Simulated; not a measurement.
## Charge state −1 of Ru_Al in Al2O3 (R-3c)

Wanted: the geometry of Ru_Al at charge −1 in Al2O3 (R-3c), and the states that it brings. We take a cell of 80 host atoms with 1 Al taken out and 1 Ru put in.

Program: an electronic-structure code. Level of theory: plane-wave PAW DFT, PBEsol; relaxation and single points of a defect supercell at fixed charge in a uniform background. Results are calculated unless marked as measured.

### 1. Set-up

The cell holds 80 atoms: 31 Al, 1 Ru and 48 O. Its edges and angles: a = 10.278 Å, b = 10.278 Å, c = 10.278 Å, α = 55.3°, β = 55.3°, γ = 55.3°. It derives from Al2O3 (space group R-3c). Nearest the centre at fractional (0.426, 0.426, 0.426): Ru2 at 0.00 Å, O49 at 1.86 Å, O20 at 1.86 Å, O26 at 1.86 Å, O47 at 1.97 Å, O25 at 1.97 Å, O18 at 1.97 Å, Al1 at 2.66 Å. The cell carries charge −1.

The host's dielectric constants go in as inputs: (3.29, 3.29, 3.26) for the electrons alone, (9.66, 9.66, 11.75) with the ions, from a response run on this crystal (DFPT, PBEsol) at that run's own cell.

The cell's shortest repeat is 9.5 Å.

Spin is on, and the cell's moment is fixed at 4 μB.

### 2. Relaxing the atoms, PBEsol

Each atom starts 0.05 Å or so off its site in a random direction: a symmetric start keeps its symmetry, and would miss off-centre moves and Jahn–Teller distortions. Forces are taken at one point at (¼, ¼, ¼). The cell holds 1 electron more than the neutral one, with a uniform background that keeps it neutral on the whole. The moment is locked at 4 μB to get this spin state; other moments, where tried, are runs of their own.

A first try with fixed occupations did not converge (60 cycles in all, 65 s). This run has a Fermi–Dirac width of 0.01 eV.

qm1_M4.relax_smeared/input.yaml reads:

```yaml
crystal:
  lattice:
    - [4.77330533, 2.75586912, 8.67524507]
    - [-4.77330533, 2.75586912, 8.67524507]
    - [0.0, -5.51173823, 8.67524507]
  atoms:
    - { symbol: Al, position: [0.3239766, 0.3239766, 0.3239766] }
    - { symbol: Ru, position: [0.4260234, 0.4260234, 0.4260234], spin: 4.0 }
    - { symbol: Al, position: [0.0739766, 0.0739766, 0.0739766] }
    - { symbol: Al, position: [0.1760234, 0.1760234, 0.1760234] }
    - { symbol: O, position: [0.22208415, 0.02791585, 0.375] }
    - { symbol: O, position: [0.47208415, 0.125, 0.27791585] }
    - { symbol: O, position: [0.02791585, 0.375, 0.22208415] }
    - { symbol: O, position: [0.375, 0.22208415, 0.02791585] }
    - { symbol: O, position: [0.125, 0.27791585, 0.47208415] }
    - { symbol: O, position: [0.27791585, 0.47208415, 0.125] }
    - { symbol: Al, position: [0.3239766, 0.3239766, 0.8239766] }
    - { symbol: Al, position: [0.4260234, 0.4260234, 0.9260234] }
    - { symbol: Al, position: [0.0739766, 0.0739766, 0.5739766] }
    - { symbol: Al, position: [0.1760234, 0.1760234, 0.6760234] }
    - { symbol: O, position: [0.22208415, 0.02791585, 0.875] }
    - { symbol: O, position: [0.47208415, 0.125, 0.77791585] }
    - { symbol: O, position: [0.02791585, 0.375, 0.72208415] }
    - { symbol: O, position: [0.375, 0.22208415, 0.52791585] }
    - { symbol: O, position: [0.125, 0.27791585, 0.97208415] }
    - { symbol: O, position: [0.27791585, 0.47208415, 0.625] }
    - { symbol: Al, position: [0.3239766, 0.8239766, 0.3239766] }
    - { symbol: Al, position: [0.4260234, 0.9260234, 0.4260234] }
    - { symbol: Al, position: [0.0739766, 0.5739766, 0.0739766] }
    - { symbol: Al, position: [0.1760234, 0.6760234, 0.1760234] }
    - { symbol: O, position: [0.22208415, 0.52791585, 0.375] }
    - { symbol: O, position: [0.47208415, 0.625, 0.27791585] }
    - { symbol: O, position: [0.02791585, 0.875, 0.22208415] }
    - { symbol: O, position: [0.375, 0.72208415, 0.02791585] }
    - { symbol: O, position: [0.125, 0.77791585, 0.47208415] }
    - { symbol: O, position: [0.27791585, 0.97208415, 0.125] }
    - { symbol: Al, position: [0.3239766, 0.8239766, 0.8239766] }
    - { symbol: Al, position: [0.4260234, 0.9260234, 0.9260234] }
    - { symbol: Al, position: [0.0739766, 0.5739766, 0.5739766] }
    - { symbol: Al, position: [0.1760234, 0.6760234, 0.6760234] }
    - { symbol: O, position: [0.22208415, 0.52791585, 0.875] }
    - { symbol: O, position: [0.47208415, 0.625, 0.77791585] }
    - { symbol: O, position: [0.02791585, 0.875, 0.72208415] }
    - { symbol: O, position: [0.375, 0.72208415, 0.52791585] }
    - { symbol: O, position: [0.125, 0.77791585, 0.97208415] }
    - { symbol: O, position: [0.27791585, 0.97208415, 0.625] }
    - { symbol: Al, position: [0.8239766, 0.3239766, 0.3239766] }
    - { symbol: Al, position: [0.9260234, 0.4260234, 0.4260234] }
    - { symbol: Al, position: [0.5739766, 0.0739766, 0.0739766] }
    - { symbol: Al, position: [0.6760234, 0.1760234, 0.1760234] }
    - { symbol: O, position: [0.72208415, 0.02791585, 0.375] }
    - { symbol: O, position: [0.97208415, 0.125, 0.27791585] }
    - { symbol: O, position: [0.52791585, 0.375, 0.22208415] }
    - { symbol: O, position: [0.875, 0.22208415, 0.02791585] }
    - { symbol: O, position: [0.625, 0.27791585, 0.47208415] }
    - { symbol: O, position: [0.77791585, 0.47208415, 0.125] }
    - { symbol: Al, position: [0.8239766, 0.3239766, 0.8239766] }
    - { symbol: Al, position: [0.9260234, 0.4260234, 0.9260234] }
    - { symbol: Al, position: [0.5739766, 0.0739766, 0.5739766] }
    - { symbol: Al, position: [0.6760234, 0.1760234, 0.6760234] }
    - { symbol: O, position: [0.72208415, 0.02791585, 0.875] }
    - { symbol: O, position: [0.97208415, 0.125, 0.77791585] }
    - { symbol: O, position: [0.52791585, 0.375, 0.72208415] }
    - { symbol: O, position: [0.875, 0.22208415, 0.52791585] }
    - { symbol: O, position: [0.625, 0.27791585, 0.97208415] }
    - { symbol: O, position: [0.77791585, 0.47208415, 0.625] }
    - { symbol: Al, position: [0.8239766, 0.8239766, 0.3239766] }
    - { symbol: Al, position: [0.9260234, 0.9260234, 0.4260234] }
    - { symbol: Al, position: [0.5739766, 0.5739766, 0.0739766] }
    - { symbol: Al, position: [0.6760234, 0.6760234, 0.1760234] }
    - { symbol: O, position: [0.72208415, 0.52791585, 0.375] }
    - { symbol: O, position: [0.97208415, 0.625, 0.27791585] }
    - { symbol: O, position: [0.52791585, 0.875, 0.22208415] }
    - { symbol: O, position: [0.875, 0.72208415, 0.02791585] }
    - { symbol: O, position: [0.625, 0.77791585, 0.47208415] }
    - { symbol: O, position: [0.77791585, 0.97208415, 0.125] }
    - { symbol: Al, position: [0.8239766, 0.8239766, 0.8239766] }
    - { symbol: Al, position: [0.9260234, 0.9260234, 0.9260234] }
    - { symbol: Al, position: [0.5739766, 0.5739766, 0.5739766] }
    - { symbol: Al, position: [0.6760234, 0.6760234, 0.6760234] }
    - { symbol: O, position: [0.72208415, 0.52791585, 0.875] }
    - { symbol: O, position: [0.97208415, 0.625, 0.77791585] }
    - { symbol: O, position: [0.52791585, 0.875, 0.72208415] }
    - { symbol: O, position: [0.875, 0.72208415, 0.52791585] }
    - { symbol: O, position: [0.625, 0.77791585, 0.97208415] }
    - { symbol: O, position: [0.77791585, 0.97208415, 0.625] }
  host:
    repeats: [2, 2, 2]
    atoms:
      - { symbol: Al, position: [0.6479532, 0.6479532, 0.6479532] }
      - { symbol: Al, position: [0.8520468, 0.8520468, 0.8520468] }
      # ... 8 more atoms of the perfect host
total_charge: -1
basis:
  ecutwfc: 420
  xc_grid: 2
hamiltonian:
  xc: pbesol
  pseudopotentials: { kind: paw, paw: { folder: soft_1 }, xc_functional: pbe }
kpoints:
  mp_grid: { grid: [1, 1, 1], shift: [0.25, 0.25, 0.25] }
magnetization:
  spin_polarized: true
  initial_magnetization: 4
  spin_locking: { lock_magnetization: hard }
scf:
  occupations: { method: fermi_dirac, width: 0.01 }
  max_iter: 60
output:
  forces: true
  charged_corrections:
    epsilon: [3.29, 3.29, 3.26]
    static_epsilon: [9.66, 9.66, 11.75]
    defect_position: [0.426023, 0.426023, 0.426023]
relax:
  f_tol: 0.02
  max_steps: 80
  random_displacement: { amplitude: 0.05, seed: 9175 }
checkpoint:
  write: "../qm1_M4.relax_smeared.run"
  compress: false
  write_wavefunctions: true
  write_every: 100000
```

On the command line:

```sh
$ dft run input.yaml --threads 4 --pin off --max-ram 15073MiB --backend cpu --events-out ev --progress --plain --runs-dir out
```

Numbers of over 12 decimals in the logs are rounded to 6 here.

The log of the run:

```text
[... repeated set-up lines and file paths are left out, and long positions are rounded to six places ...]
Engine: dft, aarch64-unknown-linux-gnu
Pseudopotentials: kind: paw
Pseudopotential: Al, paw, valence charge 3, recommended cutoff 420 eV (normal), soft_1/Al.paw
Pseudopotential: Ru, paw, valence charge 16, recommended cutoff 420 eV (normal), soft_1/Ru.paw
Pseudopotential: O, paw, valence charge 6, recommended cutoff 420 eV (normal), soft_1/O.paw
Functional definition: PBEsol
  exchange = pbesol_x
  correlation = pbesol_c
Crystal: 80 atoms, lattice volume = 684.717 Å³
Basis set: ecut = 420 eV, 13355 PW (Γ), exchange–correlation on 144×144×144 points (8 copies of the dense FFT grid, shifted against one another)
Bands: 281, of which v1, the nominal top of the filled ones, is band 199 counted from 1 (198 counted from 0)
Symmetry: 1 space group operations
k-points: 1
Non-local potential: Al, projectors of the file, l = 0: 2, l = 1: 2, l = 2: 1
Non-local potential: Ru, projectors of the file, l = 0: 3, l = 1: 2, l = 2: 2, l = 3: 1
Non-local potential: O, projectors of the file, l = 0: 2, l = 1: 2, l = 2: 1
PAW form: soft (Blöchl's): semilocal exchange-correlation on the pseudo side does not see the compensation charge
PAW frozen core: Al, regenerated for the run's functional, and the local potential with it (the file was generated under x = pbe(κ = 0.804, μ = 0.219515), c = pbe(β = 0.066725))
PAW frozen core: Ru, regenerated for the run's functional, and the local potential with it (the file was generated under x = pbe(κ = 0.804, μ = 0.219515), c = pbe(β = 0.066725))
PAW frozen core: O, regenerated for the run's functional, and the local potential with it (the file was generated under x = pbe(κ = 0.804, μ = 0.219515), c = pbe(β = 0.066725))
PAW one-centre angular grid: Al, 110 points (default); XC on 64 Gauss nodes
PAW one-centre angular grid: Ru, 590 points (default); XC on 64 Gauss nodes
PAW one-centre angular grid: O, 110 points (default); XC on 64 Gauss nodes
Initial density: superposition of atomic densities (chi_scale 0.1, normalization cell, long waves kept (reshape's long-wave potential 0.27 eV rms))
Starting moments: Σ|m| = 4 μB on 1 of 80 sites
Initial wavefunctions: pseudopotential atomic-orbital guess
Functional: x = pbesol(κ = 0.804, μ = 0.123457), c = pbesol(β = 0.046)
SCF iter   1: F=—  HF=-49119.623259 eV  |F-HF|=—  |Δ(HF+E_count)|=         —  Δρ=5.91e-2 (↑5.91e-2 ↓5.49e-2)  dr2=8.91e1  dr2_m=4.83e-1  M=4.000 μB ∫|m|=4.011 μB  β_m=0.30  ethr=3.10e-3  ⟨swp⟩=6.5  Hψ=2499  notcnv=0  defer=84
preconditioner: auto → Kerker (q_TF=auto, 2.492 Å⁻¹)  [metal: Δε(μ)=0.011 eV  Ē_g=17.892 eV  σ=0.010 eV  W_gap=0.26  n_scr=174 (ndim 8)  ℏωp=28.0 eV  f_vac=0.000  D(μ)=46.80/eV (n_scr^D=506)]
spin=Collinear: Kerker preconditioning applied to the charge; magnetization (m = ρ↑ − ρ↓) channel mixes plain (no charge-response kernel on spin).
SCF iter   2: F=—  HF=-49104.653115 eV  |F-HF|=—  |Δ(HF+E_count)|=    1.50e1  Δρ=3.43e-2 (↑3.43e-2 ↓3.19e-2)  dr2=3.41e1  dr2_m=2.17e-1  M=4.000 μB ∫|m|=4.009 μB  β_m=0.50  ethr=3.10e-3  ⟨swp⟩=2.0  Hψ=928  notcnv=0  defer=153
SCF iter   3: F=—  HF=-49096.101558 eV  |F-HF|=—  |Δ(HF+E_count)|=    8.55e0  Δρ=1.25e-2 (↑1.18e-2 ↓1.25e-2)  dr2=3.44e0  dr2_m=2.75e-2  M=4.000 μB ∫|m|=4.003 μB  β_m=0.74  ethr=3.10e-3  ⟨swp⟩=2.5  Hψ=976  notcnv=0  defer=153
SCF iter   4: F=—  HF=-49095.497597 eV  |F-HF|=—  |Δ(HF+E_count)|=   6.04e-1  Δρ=6.42e-3 (↑6.42e-3 ↓4.49e-3)  dr2=2.82e-1  dr2_m=1.05e-1  M=4.000 μB ∫|m|=4.011 μB  β_m=0.87  ethr=8.64e-4  ⟨swp⟩=2.5  Hψ=1061  notcnv=0  defer=150
SCF iter   5: F=—  HF=-49095.822707 eV  |F-HF|=—  |Δ(HF+E_count)|=         —  Δρ=1.44e-2 (↑1.26e-2 ↓1.44e-2)  dr2=5.20e-1  dr2_m=6.72e-1  M=4.000 μB ∫|m|=4.021 μB  β_m=1.00  ethr=7.08e-5  ⟨swp⟩=2.5  Hψ=980  notcnv=0  defer=150
Mixer restart at iter 5: flushing history
SCF iter   6: F=—  HF=-49095.635790 eV  |F-HF|=—  |Δ(HF+E_count)|=   1.87e-1  Δρ=3.39e-3 (↑1.36e-3 ↓3.39e-3)  dr2=6.23e-2  dr2_m=1.78e-2  M=4.000 μB ∫|m|=4.026 μB  β_m=0.87  ethr=1.26e-5  ⟨swp⟩=3.5  Hψ=1474  notcnv=0  defer=150
SCF iter   7: F=—  HF=-49095.644411 eV  |F-HF|=—  |Δ(HF+E_count)|=   8.62e-3  Δρ=1.29e-3 (↑8.32e-4 ↓1.29e-3)  dr2=1.79e-2  dr2_m=2.85e-3  M=4.000 μB ∫|m|=4.026 μB  β_m=0.94  ethr=1.26e-5  ⟨swp⟩=2.5  Hψ=978  notcnv=0  defer=150
SCF iter   8: F=—  HF=-49095.645165 eV  |F-HF|=—  |Δ(HF+E_count)|=   7.54e-4  Δρ=7.48e-4 (↑4.38e-4 ↓7.48e-4)  dr2=7.83e-3  dr2_m=6.65e-4  M=4.000 μB ∫|m|=4.026 μB  β_m=0.97  ethr=4.50e-6  ⟨swp⟩=2.5  Hψ=975  notcnv=0  defer=150
SCF iter   9: F=—  HF=-49095.644753 eV  |F-HF|=—  |Δ(HF+E_count)|=   4.12e-4  Δρ=4.26e-4 (↑2.13e-4 ↓4.26e-4)  dr2=2.76e-3  dr2_m=2.69e-4  M=4.000 μB ∫|m|=4.026 μB  β_m=0.98  ethr=1.97e-6  ⟨swp⟩=2.0  Hψ=974  notcnv=0  defer=150
SCF iter  10: F=—  HF=-49095.644679 eV  |F-HF|=—  |Δ(HF+E_count)|=   7.36e-5  Δρ=3.01e-4 (↑1.75e-4 ↓3.01e-4)  dr2=9.56e-4  dr2_m=1.47e-4  M=4.000 μB ∫|m|=4.026 μB  β_m=0.99  ethr=6.95e-7  ⟨swp⟩=2.0  Hψ=973  notcnv=0  defer=150
SCF iter  11: F=—  HF=-49095.644717 eV  |F-HF|=—  |Δ(HF+E_count)|=   3.78e-5  Δρ=1.55e-4 (↑7.28e-5 ↓1.55e-4)  dr2=2.24e-4  dr2_m=3.36e-5  M=4.000 μB ∫|m|=4.026 μB  β_m=1.00  ethr=2.40e-7  ⟨swp⟩=2.5  Hψ=974  notcnv=0  defer=150
[...]
relax step   3: F+E_penalty+E_count = -49101.39133436 eV  Δ(F+E_penalty+E_count) = -2.179e0 eV  max|allowed force component| = 7.645e-1 eV/Å  Δτ_max = 0.1956 Å  (10 SCF iters, dr2 threshold 1.00e-4 eV, accepted)
relax step   4: F+E_penalty+E_count = -49101.78419145 eV  Δ(F+E_penalty+E_count) = -3.929e-1 eV  max|allowed force component| = 6.021e-1 eV/Å  Δτ_max = 0.2000 Å  (10 SCF iters, dr2 threshold 3.65e-5 eV, accepted)
relax step   5: F+E_penalty+E_count = -49101.80178914 eV  Δ(F+E_penalty+E_count) = -1.760e-2 eV  max|allowed force component| = 7.425e-1 eV/Å  Δτ_max = 0.0653 Å  (8 SCF iters, dr2 threshold 2.27e-5 eV, accepted)
relax step   6: F+E_penalty+E_count = -49101.84981367 eV  Δ(F+E_penalty+E_count) = -4.802e-2 eV  max|allowed force component| = 9.400e-2 eV/Å  Δτ_max = 0.0581 Å  (7 SCF iters, dr2 threshold 1.00e-4 eV, accepted)
relax step   7: F+E_penalty+E_count = -49101.85212970 eV  Δ(F+E_penalty+E_count) = -2.316e-3 eV  max|allowed force component| = 1.258e-1 eV/Å  Δτ_max = 0.0223 Å  (13 SCF iters, dr2 threshold 5.52e-7 eV, accepted)
relax step   8: F+E_penalty+E_count = -49101.82625071 eV  Δ(F+E_penalty+E_count) = +2.588e-2 eV  max|allowed force component| = 6.142e-1 eV/Å  Δτ_max = 0.0609 Å  (9 SCF iters, dr2 threshold 9.90e-7 eV, rejected (line search))
[...]
relax step   9: F+E_penalty+E_count = -49101.85475630 eV  Δ(F+E_penalty+E_count) = -2.627e-3 eV  max|allowed force component| = 1.886e-2 eV/Å  Δτ_max = 0.0121 Å  (11 SCF iters, accepted)
NSCF: frozen V_eff on 1 k-points
the band table was solved once a step of the walk had ended and its energy, with any forces and stress, was formed, with the checks that follow a solve (2576 applications of the Hamiltonian). They found nothing against the state; [...]
SCF converged after 11 iterations
Stability checked in part: among states of this total moment the steps that led to this state did not find it unstable. No probe was made; neither looks for a lower state of another moment (fixed_total_moment; see scf.lower_state_search)
Magnetization: 4.0000 μB (201.0000 up, 197.0000 down)
Absolute magnetization: 4.0348 μB (∫|ρ↑−ρ↓|, with the PAW one-centre terms)
Spin contamination: 0.0042 ħ² per cell (⟨S²⟩ above its minimum at these occupations)
Per-site moments (μB) at R_I (Å): [(-0.000260077, 0.782696), (2.302168, 0.838176), (7.611665320869932e-5, 0.766923), [... 77 left out ...]
Free energy (F): -49101.854756 eV
Harris-Foulkes:  -49101.854756 eV  (|F-HF|=3.93e-9)
Internal energy: -49101.854650 eV  (E = F + TS)
E sigma→0 (E₀):  -49101.854703 eV
Entropy (-TS):   -0.000107 eV (-0.001 meV/atom)
Fermi energy:    11.527044 (↑ 12.860879, ↓ 11.379047) eV
--- Per-component energies (eV) ---
  E_band       = 309.607853
  E_kinetic    = 9558.885555
  E_local      = -17980.312190  (includes V_loc(G=0)·N_el)
  E_nonlocal   = 3250.075749
  E_hartree    = 6806.819636
  E_xc         = -4821.321686
  E_vxc        = -5611.824730  (∫ρ·V_xc dr)
  E_paw        = -25171.642798  (= ΣΔE_a)
  E_vpaw       = -2520.897433  (= ΣTr[D̂ρ^β])
  E_aug_tail   = 0.038933  (compensation charges beyond the density's cutoff)
  E_ewald      = -20746.938275
  E_core_change = 2.540427  (= ΣΔE_core)
  E_smearing   = -0.000107  (= −TS)
  E_closure    = 0.000000  (closes the sum)
  E_deformation_potential = -18.804681  (in the stress; not in F)
  Σ components = -49101.854756   (vs F -49101.854756, Δ=0.00e0)
--- Forces (eV/Å), atoms counted from 1 ---
  atom   1  Al     0.00393786     0.00444197    -0.00488700
  atom   2  Ru    -0.00239621     0.00574553     0.00574573
  [... 15 atoms left out ...]
  atom  18  O      0.01432316     0.00791211     0.01643745
  [... 1 atom left out ...]
  atom  20  O     -0.00519097     0.00346238    -0.01390538
  [... 4 atoms left out ...]
  atom  25  O     -0.00358216    -0.01500110     0.00549799
  atom  26  O      0.01421104    -0.00723838    -0.00787663
  [... 20 atoms left out ...]
  atom  47  O     -0.00718654    -0.00020007     0.00568706
  [... 1 atom left out ...]
  atom  49  O     -0.00009473     0.00124059    -0.01025930
  [... 3 atoms left out ...]
  atom  53  Al    -0.01006449     0.00726369    -0.00280318
  [... 9 atoms left out ...]
  atom  63  Al     0.00328791    -0.00578657    -0.00264825
  [... 17 atoms left out ...]
  max |Σ_I F_I| component: 1.47e-5 eV/Å
--- Charged-cell corrections in eV (Makov–Payne, q = -1.000 e, ε = [9.660, 9.660, 11.750]) ---
  F (periodic)     = -49101.854756  (uncorrected; the corrections below are reported, never added to it)
  E_corr1          = +0.228800  (monopole, q²α_M/2ε̄L, of the cell on which ε is isotropic)
  F Makov-Payne    = -49101.625957  (F + E_corr1; no measured alignment; for a localised charge, not one spread in a band: unchecked)
  no potential alignment in this run, which stands beside a crystal: run the host's input off dft write-host-input, and read the two finished runs by dft place-levels (neither reads a slab, a wire or a sheet, whose cell leaves a vacuum)
--- Band table (eV) ---
  k-point 0 ↑: bands = ["-62.4053", "-33.2353", "-32.2623", "-32.2250", [... 273 left out ...] "20.9290", "20.9422", "20.9841", "21.0239"]
  k-point 0 ↓: bands = ["-60.1600", "-30.4679", "-30.1164", "-30.0856", [... 273 left out ...] "20.9405", "20.9913", "21.0221", "21.0679"]
--- Relaxed structure (9 steps of the walk, 8 accepted, 0 SCFs on fresh bases) ---
  F+E_penalty+E_count = -49101.85475630 eV   max|allowed force component| = 1.886e-2 eV/Å
  atoms:
    - { symbol: Al, position: [0.326432, 0.326157, 0.328325] }
    - { symbol: Ru, position: [0.441270, 0.437862, 0.433575] }
    [... 15 atoms left out ...]
    - { symbol: O, position: [0.374010, 0.206039, 0.532246] }
    [... 1 atom left out ...]
    - { symbol: O, position: [0.247451, 0.472823, 0.655962] }
    [... 4 atoms left out ...]
    - { symbol: O, position: [0.205577, 0.529222, 0.377331] }
    - { symbol: O, position: [0.473501, 0.658885, 0.246776] }
    [... 20 atoms left out ...]
    - { symbol: O, position: [0.529390, 0.375141, 0.205985] }
    [... 1 atom left out ...]
    - { symbol: O, position: [0.656964, 0.247129, 0.476286] }
    [... 3 atoms left out ...]
    - { symbol: Al, position: [0.572700, 0.073315, 0.573769] }
    [... 9 atoms left out ...]
    - { symbol: Al, position: [0.571309, 0.573632, 0.074228] }
    [... 17 atoms left out ...]
```

Elapsed: 4.4 min, on 4 threads of Arm Neoverse V2, shared host; peak memory 2.4 GiB; 17 min of CPU time.

Relaxation path:

```tsv
step	energy less that of the first step (eV)	largest force component (eV/Å)
1	0.0000	6.5261
2	-3.5674	4.1551
3	-5.7466	0.7645
4	-6.1394	0.6021
5	-6.1570	0.7425
6	-6.2051	0.0940
7	-6.2074	0.1258
8	-6.1815	0.6142
9	-6.2100	0.0189
```

Relaxation step 8 was tried and not accepted.

The atoms that moved most (Å, from the sites as typed, ahead of the random displacement, the mean shift of all atoms taken out):

```tsv
atom	dx	dy	dz	length
O26	-0.155	0.276	0.043	0.320
Ru2	0.016	0.041	0.308	0.311
O49	0.299	-0.012	0.054	0.305
O20	-0.149	-0.245	0.018	0.287
O47	0.006	0.101	-0.119	0.156
O25	-0.085	-0.047	-0.105	0.143
O18	0.072	-0.063	-0.103	0.141
Al1	0.001	-0.004	0.085	0.085
```

The largest force component ends at 0.0189 eV/Å, within the tolerance of 0.02 eV/Å. The energy fell by 6.21 eV, counted from the randomly displaced start.

Neighbours of Ru2 at the end:

```tsv
atom	distance (Å)
O26	2.032
O49	2.034
O20	2.065
O47	2.313
O25	2.339
O18	2.348
Al63	2.832
Al53	2.874
Al1	2.879
Al33	2.906
```

(Part 1 of 2 ends here.)

[Logs are printed without paths, hosts, clocks, repeated set-up lines and the standing remarks that a program may print on its own settings, such as how far it seeks lower states.]

[Hosts, paths, dates, database ids (printed as entryN), source tags and the programs' standing remarks are cut or masked in the printed files.]

[A defect's name tells the site on which it was built; relaxed atoms can leave that site.]

[For some hosts the program warned that the k-mesh of the response run may be too coarse for force constants and the static dielectric constant; such warnings are not shown here.]
